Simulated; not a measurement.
# N_S in SrAl2S4 (Cccm), charge 0

One charge state (0) of a substitutional impurity in SrAl2S4 (Cccm), run in a cell of 56 host atoms with 1 S taken out and 1 N put in.

Program: an electronic-structure code. Level of theory: plane-wave PAW DFT, PBEsol; relaxation and single points of a defect supercell. Results are calculated unless marked as measured.

**1. The structure**

The cell holds 56 atoms: 8 Sr, 16 Al, 31 S and 1 N. Its edges and angles: a = 14.695 Å, b = 11.978 Å, c = 11.937 Å, α = 75.8°, β = 52.2°, γ = 52.0°. It derives from SrAl2S4 (space group Cccm). Nearest the centre at fractional (0.324, 0.676, 0.591): N26 at 0.00 Å, Al13 at 2.25 Å, Al10 at 2.29 Å, Sr6 at 3.07 Å, Sr2 at 3.07 Å, S30 at 3.27 Å, S29 at 3.42 Å, S31 at 3.63 Å.

Screening for the image-charge correction: ε∞ = (5.15, 4.65, 4.64), ε0 = (9.32, 8.46, 7.92), computed on the host (DFPT, PBEsol).

The cell's shortest repeat is 11.8 Å.

The total moment is held at 1 μB.

**2. Relaxing the atoms, PBEsol**

Each atom starts 0.05 Å or so off its site in a random direction: a symmetric start keeps its symmetry, and would miss off-centre moves and Jahn–Teller distortions. Forces are taken at one point at (¼, ¼, ¼). The electron count is odd, so at least one spin is unpaired; this run locks the moment at 1 μB.

Input file q0_M1.relax/input.yaml:

```yaml
crystal:
  lattice:
    - [0.0, 10.36681714, 10.41477439]
    - [5.91708564, 0.0, 10.41477439]
    - [5.91708564, 10.36681714, 0.0]
  atoms:
    - { symbol: Sr, position: [0.375, 0.875, 0.125] }
    - { symbol: Sr, position: [0.375, 0.875, 0.625] }
    - { symbol: Sr, position: [0.875, 0.375, 0.125] }
    - { symbol: Sr, position: [0.875, 0.375, 0.625] }
    - { symbol: Sr, position: [0.125, 0.625, 0.375] }
    - { symbol: Sr, position: [0.125, 0.625, 0.875] }
    - { symbol: Sr, position: [0.625, 0.125, 0.375] }
    - { symbol: Sr, position: [0.625, 0.125, 0.875] }
    - { symbol: Al, position: [0.11860939, 0.88139061, 0.11981368] }
    - { symbol: Al, position: [0.11860939, 0.88139061, 0.61981368] }
    - { symbol: Al, position: [0.61860939, 0.38139061, 0.11981368] }
    - { symbol: Al, position: [0.61860939, 0.38139061, 0.61981368] }
    - { symbol: Al, position: [0.38139061, 0.61860939, 0.38018632] }
    - { symbol: Al, position: [0.38139061, 0.61860939, 0.88018632] }
    - { symbol: Al, position: [0.88139061, 0.11860939, 0.38018632] }
    - { symbol: Al, position: [0.88139061, 0.11860939, 0.88018632] }
    - { symbol: Al, position: [0.36981368, 0.13018632, 0.36860939] }
    - { symbol: Al, position: [0.36981368, 0.13018632, 0.86860939] }
    - { symbol: Al, position: [0.86981368, 0.63018632, 0.36860939] }
    - { symbol: Al, position: [0.86981368, 0.63018632, 0.86860939] }
    - { symbol: Al, position: [0.13018632, 0.36981368, 0.13139061] }
    - { symbol: Al, position: [0.13018632, 0.36981368, 0.63139061] }
    - { symbol: Al, position: [0.63018632, 0.86981368, 0.13139061] }
    - { symbol: Al, position: [0.63018632, 0.86981368, 0.63139061] }
    - { symbol: S, position: [0.32363615, 0.67636385, 0.09106717] }
    - { symbol: S, position: [0.32363615, 0.67636385, 0.59106717] }
    - { symbol: S, position: [0.82363615, 0.17636385, 0.09106717] }
    - { symbol: S, position: [0.82363615, 0.17636385, 0.59106717] }
    - { symbol: S, position: [0.17636385, 0.82363615, 0.40893283] }
    - { symbol: S, position: [0.17636385, 0.82363615, 0.90893283] }
    - { symbol: S, position: [0.67636385, 0.32363615, 0.40893283] }
    - { symbol: S, position: [0.67636385, 0.32363615, 0.90893283] }
    - { symbol: S, position: [0.34106717, 0.15893283, 0.07363615] }
    - { symbol: S, position: [0.34106717, 0.15893283, 0.57363615] }
    - { symbol: S, position: [0.84106717, 0.65893283, 0.07363615] }
    - { symbol: S, position: [0.84106717, 0.65893283, 0.57363615] }
    - { symbol: S, position: [0.15893283, 0.34106717, 0.42636385] }
    - { symbol: S, position: [0.15893283, 0.34106717, 0.92636385] }
    - { symbol: S, position: [0.65893283, 0.84106717, 0.42636385] }
    - { symbol: S, position: [0.65893283, 0.84106717, 0.92636385] }
    - { symbol: S, position: [0.41743096, 0.91743096, 0.33256904] }
    - { symbol: S, position: [0.41743096, 0.91743096, 0.83256904] }
    - { symbol: S, position: [0.91743096, 0.41743096, 0.33256904] }
    - { symbol: S, position: [0.91743096, 0.41743096, 0.83256904] }
    - { symbol: S, position: [0.08256904, 0.08256904, 0.16743096] }
    - { symbol: S, position: [0.08256904, 0.08256904, 0.66743096] }
    - { symbol: S, position: [0.58256904, 0.58256904, 0.16743096] }
    - { symbol: S, position: [0.58256904, 0.58256904, 0.66743096] }
    - { symbol: S, position: [0.08256904, 0.58256904, 0.16743096] }
    - { symbol: S, position: [0.08256904, 0.58256904, 0.66743096] }
    - { symbol: S, position: [0.58256904, 0.08256904, 0.16743096] }
    - { symbol: S, position: [0.58256904, 0.08256904, 0.66743096] }
    - { symbol: S, position: [0.41743096, 0.41743096, 0.33256904] }
    - { symbol: S, position: [0.41743096, 0.41743096, 0.83256904] }
    - { symbol: S, position: [0.91743096, 0.91743096, 0.33256904] }
    - { symbol: S, position: [0.91743096, 0.91743096, 0.83256904] }
  supercell: [1, 1, 1]
  defects: [{ substitution: { at: 25, symbol: "N" } }]
basis:
  ecutwfc: 420
  xc_grid: 2
hamiltonian:
  xc: pbesol
kpoints:
  mp_grid: { grid: [1, 1, 1], shift: [0.25, 0.25, 0.25] }
magnetization:
  spin_polarized: true
  initial_magnetization: 1
  spin_locking: { lock_magnetization: hard }
scf:
  occupations: { method: fixed }
  max_iter: 100
output:
  forces: true
  charged_corrections: { epsilon: [5.15, 4.65, 4.64], static_epsilon: [9.32, 8.46, 7.92] }
relax:
  f_tol: 0.02
  max_steps: 80
  random_displacement: { amplitude: 0.05, seed: 4462 }
checkpoint:
  write: "../q0_M1.relax.run"
  compress: false
  write_wavefunctions: true
  write_every: 100000
```

On the command line:

```
$ dft run input.yaml --threads 2 --pin off --max-ram 3768MiB --backend cpu --events-out ev --progress --plain --runs-dir out
```

Numbers of over 12 decimals in the logs are rounded to 6 here.

The program printed:

```text
[... repeated set-up lines and file paths are left out, and long positions are rounded to six places ...]
Engine: dft, aarch64-unknown-linux-gnu
Pseudopotentials: kind: paw
Pseudopotential: Sr, paw, valence charge 10, recommended cutoff 420 eV (normal), Sr.paw
Pseudopotential: Al, paw, valence charge 3, recommended cutoff 420 eV (normal), Al.paw
Pseudopotential: S, paw, valence charge 6, recommended cutoff 420 eV (normal), S.paw
Pseudopotential: N, paw, valence charge 5, recommended cutoff 420 eV (normal), N.paw
Functional definition: PBEsol
  exchange = pbesol_x
  correlation = pbesol_c
Crystal: 56 atoms, lattice volume = 1277.713 Å³
Basis set: ecut = 420 eV, 24919 PW (Γ), exchange–correlation on 200×162×160 points (8 copies of the dense FFT grid, shifted against one another)
Bands: 216, of which v1, the nominal top of the filled ones, is band 160 counted from 1 (159 counted from 0)
Symmetry: 1 space group operations
k-points: 1
Non-local potential: Sr, projectors of the file, l = 0: 3, l = 1: 2, l = 2: 2
Non-local potential: Al, projectors of the file, l = 0: 2, l = 1: 2, l = 2: 1
Non-local potential: S, projectors of the file, l = 0: 2, l = 1: 2, l = 2: 2
Non-local potential: N, projectors of the file, l = 0: 2, l = 1: 2, l = 2: 1
PAW form: soft (Blöchl's): semilocal exchange-correlation on the pseudo side does not see the compensation charge
PAW frozen core: Sr, regenerated for the run's functional, and the local potential with it (the file was generated under x = pbe(κ = 0.804, μ = 0.219515), c = pbe(β = 0.066725))
PAW frozen core: Al, regenerated for the run's functional, and the local potential with it (the file was generated under x = pbe(κ = 0.804, μ = 0.219515), c = pbe(β = 0.066725))
PAW frozen core: S, regenerated for the run's functional, and the local potential with it (the file was generated under x = pbe(κ = 0.804, μ = 0.219515), c = pbe(β = 0.066725))
PAW frozen core: N, regenerated for the run's functional, and the local potential with it (the file was generated under x = pbe(κ = 0.804, μ = 0.219515), c = pbe(β = 0.066725))
PAW one-centre angular grid: Sr, 110 points (default); XC on 64 Gauss nodes
PAW one-centre angular grid: Al, 110 points (default); XC on 64 Gauss nodes
PAW one-centre angular grid: S, 110 points (default); XC on 64 Gauss nodes
PAW one-centre angular grid: N, 110 points (default); XC on 64 Gauss nodes
Initial density: superposition of atomic densities (chi_scale 0.1, normalization cell, long waves kept (reshape's long-wave potential 0.06 eV rms))
Starting moments: Σ|m| = 1 μB on 56 of 56 sites
Initial wavefunctions: pseudopotential atomic-orbital guess
Functional: x = pbesol(κ = 0.804, μ = 0.123457), c = pbesol(β = 0.046)
SCF iter   1: F=—  HF=-64228.953791 eV  |F-HF|=—  |Δ(HF+E_count)|=         —  Δρ=2.12e-2 (↑1.85e-2 ↓2.12e-2)  dr2=3.02e1  dr2_m=4.04e-1  M=1.000 μB ∫|m|=1.021 μB  β_m=0.30  ethr=3.10e-3  ⟨swp⟩=8.0  Hψ=1534  notcnv=0  defer=108
preconditioner: auto → Resta (q_TF=auto, 2.165 Å⁻¹)  ε∞=4.0  [insulator: Δε(μ)=0.178 eV  Ē_g=9.607 eV  n_scr=192 (ndim 8)  ℏωp=16.6 eV  f_vac=0.000  ε∞_Penn≈4.0]
spin=Collinear: Resta preconditioning applied to the charge; magnetization (m = ρ↑ − ρ↓) channel mixes plain (no charge-response kernel on spin).
SCF iter   2: F=—  HF=-64223.456597 eV  |F-HF|=—  |Δ(HF+E_count)|=    5.50e0  Δρ=1.48e-2 (↑1.35e-2 ↓1.48e-2)  dr2=1.53e1  dr2_m=2.67e-1  M=1.000 μB ∫|m|=1.026 μB  β_m=0.65  ethr=3.10e-3  ⟨swp⟩=4.0  Hψ=775  notcnv=0  defer=107
SCF iter   3: F=—  HF=-64218.458028 eV  |F-HF|=—  |Δ(HF+E_count)|=    5.00e0  Δρ=6.31e-3 (↑6.03e-3 ↓6.31e-3)  dr2=2.64e0  dr2_m=2.51e-3  M=1.000 μB ∫|m|=1.106 μB  β_m=0.56  ethr=3.10e-3  ⟨swp⟩=4.0  Hψ=744  notcnv=0  defer=108
SCF iter   4: F=—  HF=-64218.053135 eV  |F-HF|=—  |Δ(HF+E_count)|=   4.05e-1  Δρ=2.09e-3 (↑2.09e-3 ↓1.76e-3)  dr2=1.72e-1  dr2_m=4.32e-3  M=1.000 μB ∫|m|=1.105 μB  β_m=0.72  ethr=8.29e-4  ⟨swp⟩=4.5  Hψ=632  notcnv=0  defer=105
SCF iter   5: F=—  HF=-64218.084304 eV  |F-HF|=—  |Δ(HF+E_count)|=   3.12e-2  Δρ=5.15e-4 (↑5.15e-4 ↓4.13e-4)  dr2=1.70e-2  dr2_m=3.90e-4  M=1.000 μB ∫|m|=1.121 μB  β_m=0.79  ethr=5.39e-5  ⟨swp⟩=3.5  Hψ=633  notcnv=0  defer=106
SCF iter   6: F=—  HF=-64218.098010 eV  |F-HF|=—  |Δ(HF+E_count)|=   1.37e-2  Δρ=1.63e-4 (↑1.58e-4 ↓1.63e-4)  dr2=2.77e-3  dr2_m=4.61e-5  M=1.000 μB ∫|m|=1.128 μB  β_m=0.89  ethr=5.32e-6  ⟨swp⟩=4.0  Hψ=534  notcnv=0  defer=109
SCF iter   7: F=—  HF=-64218.104601 eV  |F-HF|=—  |Δ(HF+E_count)|=   6.59e-3  Δρ=5.56e-5 (↑5.56e-5 ↓5.41e-5)  dr2=3.53e-4  dr2_m=3.02e-6  M=1.000 μB ∫|m|=1.132 μB  β_m=0.93  ethr=8.68e-7  ⟨swp⟩=4.0  Hψ=739  notcnv=0  defer=109
SCF iter   8: F=—  HF=-64218.105359 eV  |F-HF|=—  |Δ(HF+E_count)|=   7.59e-4  Δρ=1.87e-5 (↑1.87e-5 ↓1.79e-5)  dr2=2.94e-5  dr2_m=4.99e-7  M=1.000 μB ∫|m|=1.132 μB  β_m=0.97  ethr=1.11e-7  ⟨swp⟩=2.0  Hψ=607  notcnv=0  defer=109
SCF iter   9: F=-64218.105432 eV  HF=-64218.105431 eV  |F-HF|=7.26e-7  |Δ(HF+E_count)|=   7.15e-5  Δρ=6.47e-6 (↑5.83e-6 ↓6.47e-6)  dr2=2.71e-6  dr2_m=7.13e-8  M=1.000 μB ∫|m|=1.132 μB  ethr=3.13e-9  ⟨swp⟩=4.0  Hψ=1387  notcnv=0
SCF 1 converged in 9 iterations: F = -64218.105432 eV  dr2 = 2.71e-6
  greatest PAW one-centre occupation: 0.986 electrons in one spin orbital (limit 2), on the Sr atom at site 1 (counted from 0), in its partial waves of l = 0
relax step   1: F+E_penalty+E_count = -64218.10543150 eV  Δ(F+E_penalty+E_count) = +0.000e0 eV  max|allowed force component| = 3.211e0 eV/Å  Δτ_max = 0.0000 Å  (9 SCF iters, dr2 threshold 1.00e-5 eV, accepted)
[... the SCF cycles and remarks between the steps are left out from here to the last step ...]
relax step   2: F+E_penalty+E_count = -64219.42414379 eV  Δ(F+E_penalty+E_count) = -1.319e0 eV  max|allowed force component| = 2.231e0 eV/Å  Δτ_max = 0.1949 Å  (6 SCF iters, dr2 threshold 1.00e-4 eV, accepted)
relax step   3: F+E_penalty+E_count = -64219.98454375 eV  Δ(F+E_penalty+E_count) = -5.604e-1 eV  max|allowed force component| = 5.967e-1 eV/Å  Δτ_max = 0.1946 Å  (9 SCF iters, dr2 threshold 1.00e-4 eV, accepted)
relax step   4: F+E_penalty+E_count = -64220.14370428 eV  Δ(F+E_penalty+E_count) = -1.592e-1 eV  max|allowed force component| = 6.406e-1 eV/Å  Δτ_max = 0.1949 Å  (8 SCF iters, dr2 threshold 2.55e-5 eV, accepted)
relax step   5: F+E_penalty+E_count = -64220.20205594 eV  Δ(F+E_penalty+E_count) = -5.835e-2 eV  max|allowed force component| = 2.790e-1 eV/Å  Δτ_max = 0.1499 Å  (7 SCF iters, dr2 threshold 2.93e-5 eV, accepted)
relax step   6: F+E_penalty+E_count = -64220.13666434 eV  Δ(F+E_penalty+E_count) = +6.539e-2 eV  max|allowed force component| = 2.743e-1 eV/Å  Δτ_max = 0.1354 Å  (8 SCF iters, dr2 threshold 1.48e-5 eV, rejected (line search))
relax step   7: F+E_penalty+E_count = -64220.23276504 eV  Δ(F+E_penalty+E_count) = -3.071e-2 eV  max|allowed force component| = 5.389e-2 eV/Å  Δτ_max = 0.0677 Å  (9 SCF iters, accepted)
relax step   8: F+E_penalty+E_count = -64220.23505262 eV  Δ(F+E_penalty+E_count) = -2.288e-3 eV  max|allowed force component| = 3.910e-2 eV/Å  Δτ_max = 0.0247 Å  (7 SCF iters, accepted)
relax step   9: F+E_penalty+E_count = -64220.23676445 eV  Δ(F+E_penalty+E_count) = -1.712e-3 eV  max|allowed force component| = 2.679e-2 eV/Å  Δτ_max = 0.0341 Å  (8 SCF iters, accepted)
SCF iter   1: F=—  HF=-64220.235992 eV  |F-HF|=—  |Δ(HF+E_count)|=         —  Δρ=4.26e-4 (↑2.03e-4 ↓4.26e-4)  dr2=2.01e-3  dr2_m=6.60e-4  M=1.000 μB ∫|m|=1.112 μB  β_m=0.30  ethr=9.74e-6  ⟨swp⟩=6.0  Hψ=816  notcnv=0  defer=109
SCF iter   2: F=—  HF=-64220.236143 eV  |F-HF|=—  |Δ(HF+E_count)|=   1.51e-4  Δρ=2.95e-4 (↑1.46e-4 ↓2.95e-4)  dr2=7.71e-4  dr2_m=3.47e-4  M=1.000 μB ∫|m|=1.112 μB  β_m=0.55  ethr=6.31e-7  ⟨swp⟩=2.0  Hψ=703  notcnv=0  defer=109
SCF iter   3: F=—  HF=-64220.236449 eV  |F-HF|=—  |Δ(HF+E_count)|=   3.05e-4  Δρ=1.12e-4 (↑6.37e-5 ↓1.12e-4)  dr2=2.98e-4  dr2_m=3.75e-5  M=1.000 μB ∫|m|=1.112 μB  β_m=0.52  ethr=2.42e-7  ⟨swp⟩=2.0  Hψ=636  notcnv=0  defer=107
SCF iter   4: F=—  HF=-64220.236405 eV  |F-HF|=—  |Δ(HF+E_count)|=   4.32e-5  Δρ=2.71e-5 (↑1.53e-5 ↓2.71e-5)  dr2=1.03e-5  dr2_m=2.78e-6  M=1.000 μB ∫|m|=1.112 μB  β_m=0.73  ethr=9.35e-8  ⟨swp⟩=2.0  Hψ=588  notcnv=0  defer=100
SCF iter   5: F=—  HF=-64220.237335 eV  |F-HF|=—  |Δ(HF+E_count)|=   9.29e-4  Δρ=8.37e-6 (↑4.06e-6 ↓8.37e-6)  dr2=9.98e-7  dr2_m=3.18e-7  M=1.000 μB ∫|m|=1.112 μB  β_m=0.81  ethr=3.24e-9  ⟨swp⟩=2.0  Hψ=651  notcnv=0  defer=100
SCF iter   6: F=—  HF=-64220.237335 eV  |F-HF|=—  |Δ(HF+E_count)|=   4.19e-7  Δρ=3.07e-6 (↑1.43e-6 ↓3.07e-6)  dr2=1.28e-7  dr2_m=4.45e-8  M=1.000 μB ∫|m|=1.112 μB  β_m=0.90  ethr=3.13e-10  ⟨swp⟩=2.0  Hψ=635  notcnv=0  defer=100
SCF iter   7: F=-64220.237335 eV  HF=-64220.237335 eV  |F-HF|=7.83e-9  |Δ(HF+E_count)|=   8.92e-8  Δρ=4.87e-7 (↑4.87e-7 ↓4.69e-7)  dr2=1.70e-8  dr2_m=5.53e-10  M=1.000 μB ∫|m|=1.112 μB  ethr=3.13e-11  ⟨swp⟩=4.0  Hψ=1381  notcnv=0
SCF 10 converged in 7 iterations: F = -64220.237335 eV  dr2 = 1.70e-8
relax step  10: F+E_penalty+E_count = -64220.23733503 eV  Δ(F+E_penalty+E_count) = -5.706e-4 eV  max|allowed force component| = 1.394e-2 eV/Å  Δτ_max = 0.0137 Å  (7 SCF iters, accepted)
NSCF: frozen V_eff on 1 k-points
the band table was solved once a step of the walk had ended and its energy, with any forces and stress, was formed, with the checks that follow a solve (2405 applications of the Hamiltonian). They found nothing against the state; [...]
SCF converged after 7 iterations
Stability checked in part: among states of this total moment the steps that led to this state did not find it unstable. No probe was made; neither looks for a lower state of another moment (fixed_total_moment; see scf.lower_state_search)
Magnetization: 1.0000 μB (160.0000 up, 159.0000 down)
Absolute magnetization: 1.1131 μB (∫|ρ↑−ρ↓|, with the PAW one-centre terms)
Spin contamination: 0.0043 ħ² per cell (⟨S²⟩ above its minimum at these occupations)
Per-site moments (μB) at R_I (Å): [(0.00115413, 1.262280), (0.00128914, 1.251284), (0.000193305, 1.268984), [... 53 left out ...]
Free energy (F): -64220.237335 eV
Harris-Foulkes:  -64220.237335 eV  (|F-HF|=7.83e-9)
Internal energy: -64220.237335 eV  (E = F + TS)
E sigma→0 (E₀):  -64220.237335 eV
Fermi energy:    4.416785 (↑ 4.278586, ↓ 4.416785) eV
--- Per-component energies (eV) ---
  E_band       = -1014.335434
  E_kinetic    = 5800.112297
  E_local      = -10482.415273  (includes V_loc(G=0)·N_el)
  E_nonlocal   = 2719.763386
  E_hartree    = 3040.657246
  E_xc         = -5061.580215
  E_vxc        = -4567.180337  (∫ρ·V_xc dr)
  E_paw        = -46665.295315  (= ΣΔE_a)
  E_vpaw       = -565.930028  (= ΣTr[D̂ρ^β])
  E_aug_tail   = 0.000088  (compensation charges beyond the density's cutoff)
  E_ewald      = -13574.809081
  E_core_change = 3.329531  (= ΣΔE_core)
  E_smearing   = -0.000000  (= −TS)
  E_closure    = -0.000000  (closes the sum)
  Σ components = -64220.237335   (vs F -64220.237335, Δ=0.00e0)
--- Forces (eV/Å), atoms counted from 1 ---
  atom   1  Sr    -0.00131906     0.00427851    -0.00006692
  atom   2  Sr    -0.00876621    -0.01393889    -0.00279116
  [... 3 atoms left out ...]
  atom   6  Sr     0.00059644    -0.00337349     0.00271430
  [... 3 atoms left out ...]
  atom  10  Al     0.00229266     0.01194069    -0.00211366
  [... 2 atoms left out ...]
  atom  13  Al    -0.00528893     0.00843246     0.00412294
  [... 12 atoms left out ...]
  atom  26  N     -0.00055498    -0.01088114    -0.00347167
  [... 2 atoms left out ...]
  atom  29  S      0.00301361    -0.00727168     0.00042242
  atom  30  S      0.00054628     0.00551362    -0.00196291
  atom  31  S      0.00523587     0.00704473     0.00073515
  [... 14 atoms left out ...]
  atom  46  S      0.00777893    -0.00433148     0.00065955
  [... 9 atoms left out ...]
  atom  56  S     -0.00542760    -0.00191028    -0.00529940
  max |Σ_I F_I| component: 4.50e-5 eV/Å
--- Band table (eV) ---
  k-point 0 ↑: bands = ["-29.3012", "-29.2123", "-29.1895", "-29.1887", [... 208 left out ...] "10.5726", "10.6609", "10.6887", "10.7170"]
  k-point 0 ↓: bands = ["-29.3003", "-29.2116", "-29.1895", "-29.1887", [... 208 left out ...] "10.5823", "10.6695", "10.6952", "10.7257"]
--- Relaxed structure (10 steps of the walk, 9 accepted, 0 SCFs on fresh bases) ---
  F+E_penalty+E_count = -64220.23733503 eV   max|allowed force component| = 1.394e-2 eV/Å
  atoms:
    - { symbol: Sr, position: [0.375862, 0.872282, 0.128366] }
    - { symbol: Sr, position: [0.374331, 0.871823, 0.620980] }
    [... 3 atoms left out ...]
    - { symbol: Sr, position: [0.142271, 0.623115, 0.843830] }
    [... 3 atoms left out ...]
    - { symbol: Al, position: [0.118377, 0.881453, 0.628184] }
    [... 2 atoms left out ...]
    - { symbol: Al, position: [0.383118, 0.614066, 0.401855] }
    [... 12 atoms left out ...]
    - { symbol: N, position: [0.284178, 0.700530, 0.585981] }
    [... 2 atoms left out ...]
    - { symbol: S, position: [0.178217, 0.816503, 0.416960] }
    - { symbol: S, position: [0.180393, 0.820992, 0.902943] }
    - { symbol: S, position: [0.675411, 0.324758, 0.409701] }
    [... 14 atoms left out ...]
    - { symbol: S, position: [0.080798, 0.085120, 0.670810] }
    [... 9 atoms left out ...]
    - { symbol: S, position: [0.911872, 0.923843, 0.838376] }
```

The job ended after 11 min (2 threads of Arm Neoverse V2, shared host; peak memory 3.1 GiB).

Step by step:

```tsv
step	energy less that of the first step (eV)	largest force component (eV/Å)
1	0.0000	3.2110
2	-1.3187	2.2314
3	-1.8791	0.5967
4	-2.0383	0.6406
5	-2.0966	0.2790
6	-2.0312	0.2743
7	-2.1273	0.0539
8	-2.1296	0.0391
9	-2.1313	0.0268
10	-2.1319	0.0139
```

Relaxation step 6 was tried and not accepted.

The atoms that moved most (Å, from the sites as typed, ahead of the random displacement):

```tsv
atom	dx	dy	dz	length
N26	0.112	-0.460	-0.159	0.500
Sr6	-0.196	-0.142	0.160	0.291
Al13	0.101	0.244	-0.029	0.266
S47	0.091	0.122	-0.022	0.154
S29	0.005	0.104	-0.055	0.118
S53	0.050	0.098	0.005	0.110
Al10	0.049	0.086	-0.002	0.099
Al11	0.060	0.060	0.008	0.085
```

The largest force component ends at 0.0139 eV/Å, within the tolerance of 0.02 eV/Å. The energy fell by 2.13 eV, counted from the randomly displaced start.

Neighbours of N26 at the end:

```tsv
atom	distance (Å)
Al13	1.833
Al10	1.847
Sr6	2.793
S29	2.870
Sr2	3.254
S30	3.408
S56	3.446
S46	3.576
S50	3.610
```

(Continued in part 2 of 2.)

[Logs are printed without paths, hosts, clocks, repeated set-up lines and the standing remarks that a program may print on its own settings, such as how far it seeks lower states.]

[Hosts, paths, dates, database ids (printed as entryN), source tags and the programs' standing remarks are cut or masked in the printed files.]

[A defect's name tells the site on which it was built; relaxed atoms can leave that site.]

[For some hosts the program warned that the k-mesh of the response run may be too coarse for force constants and the static dielectric constant; such warnings are not shown here.]
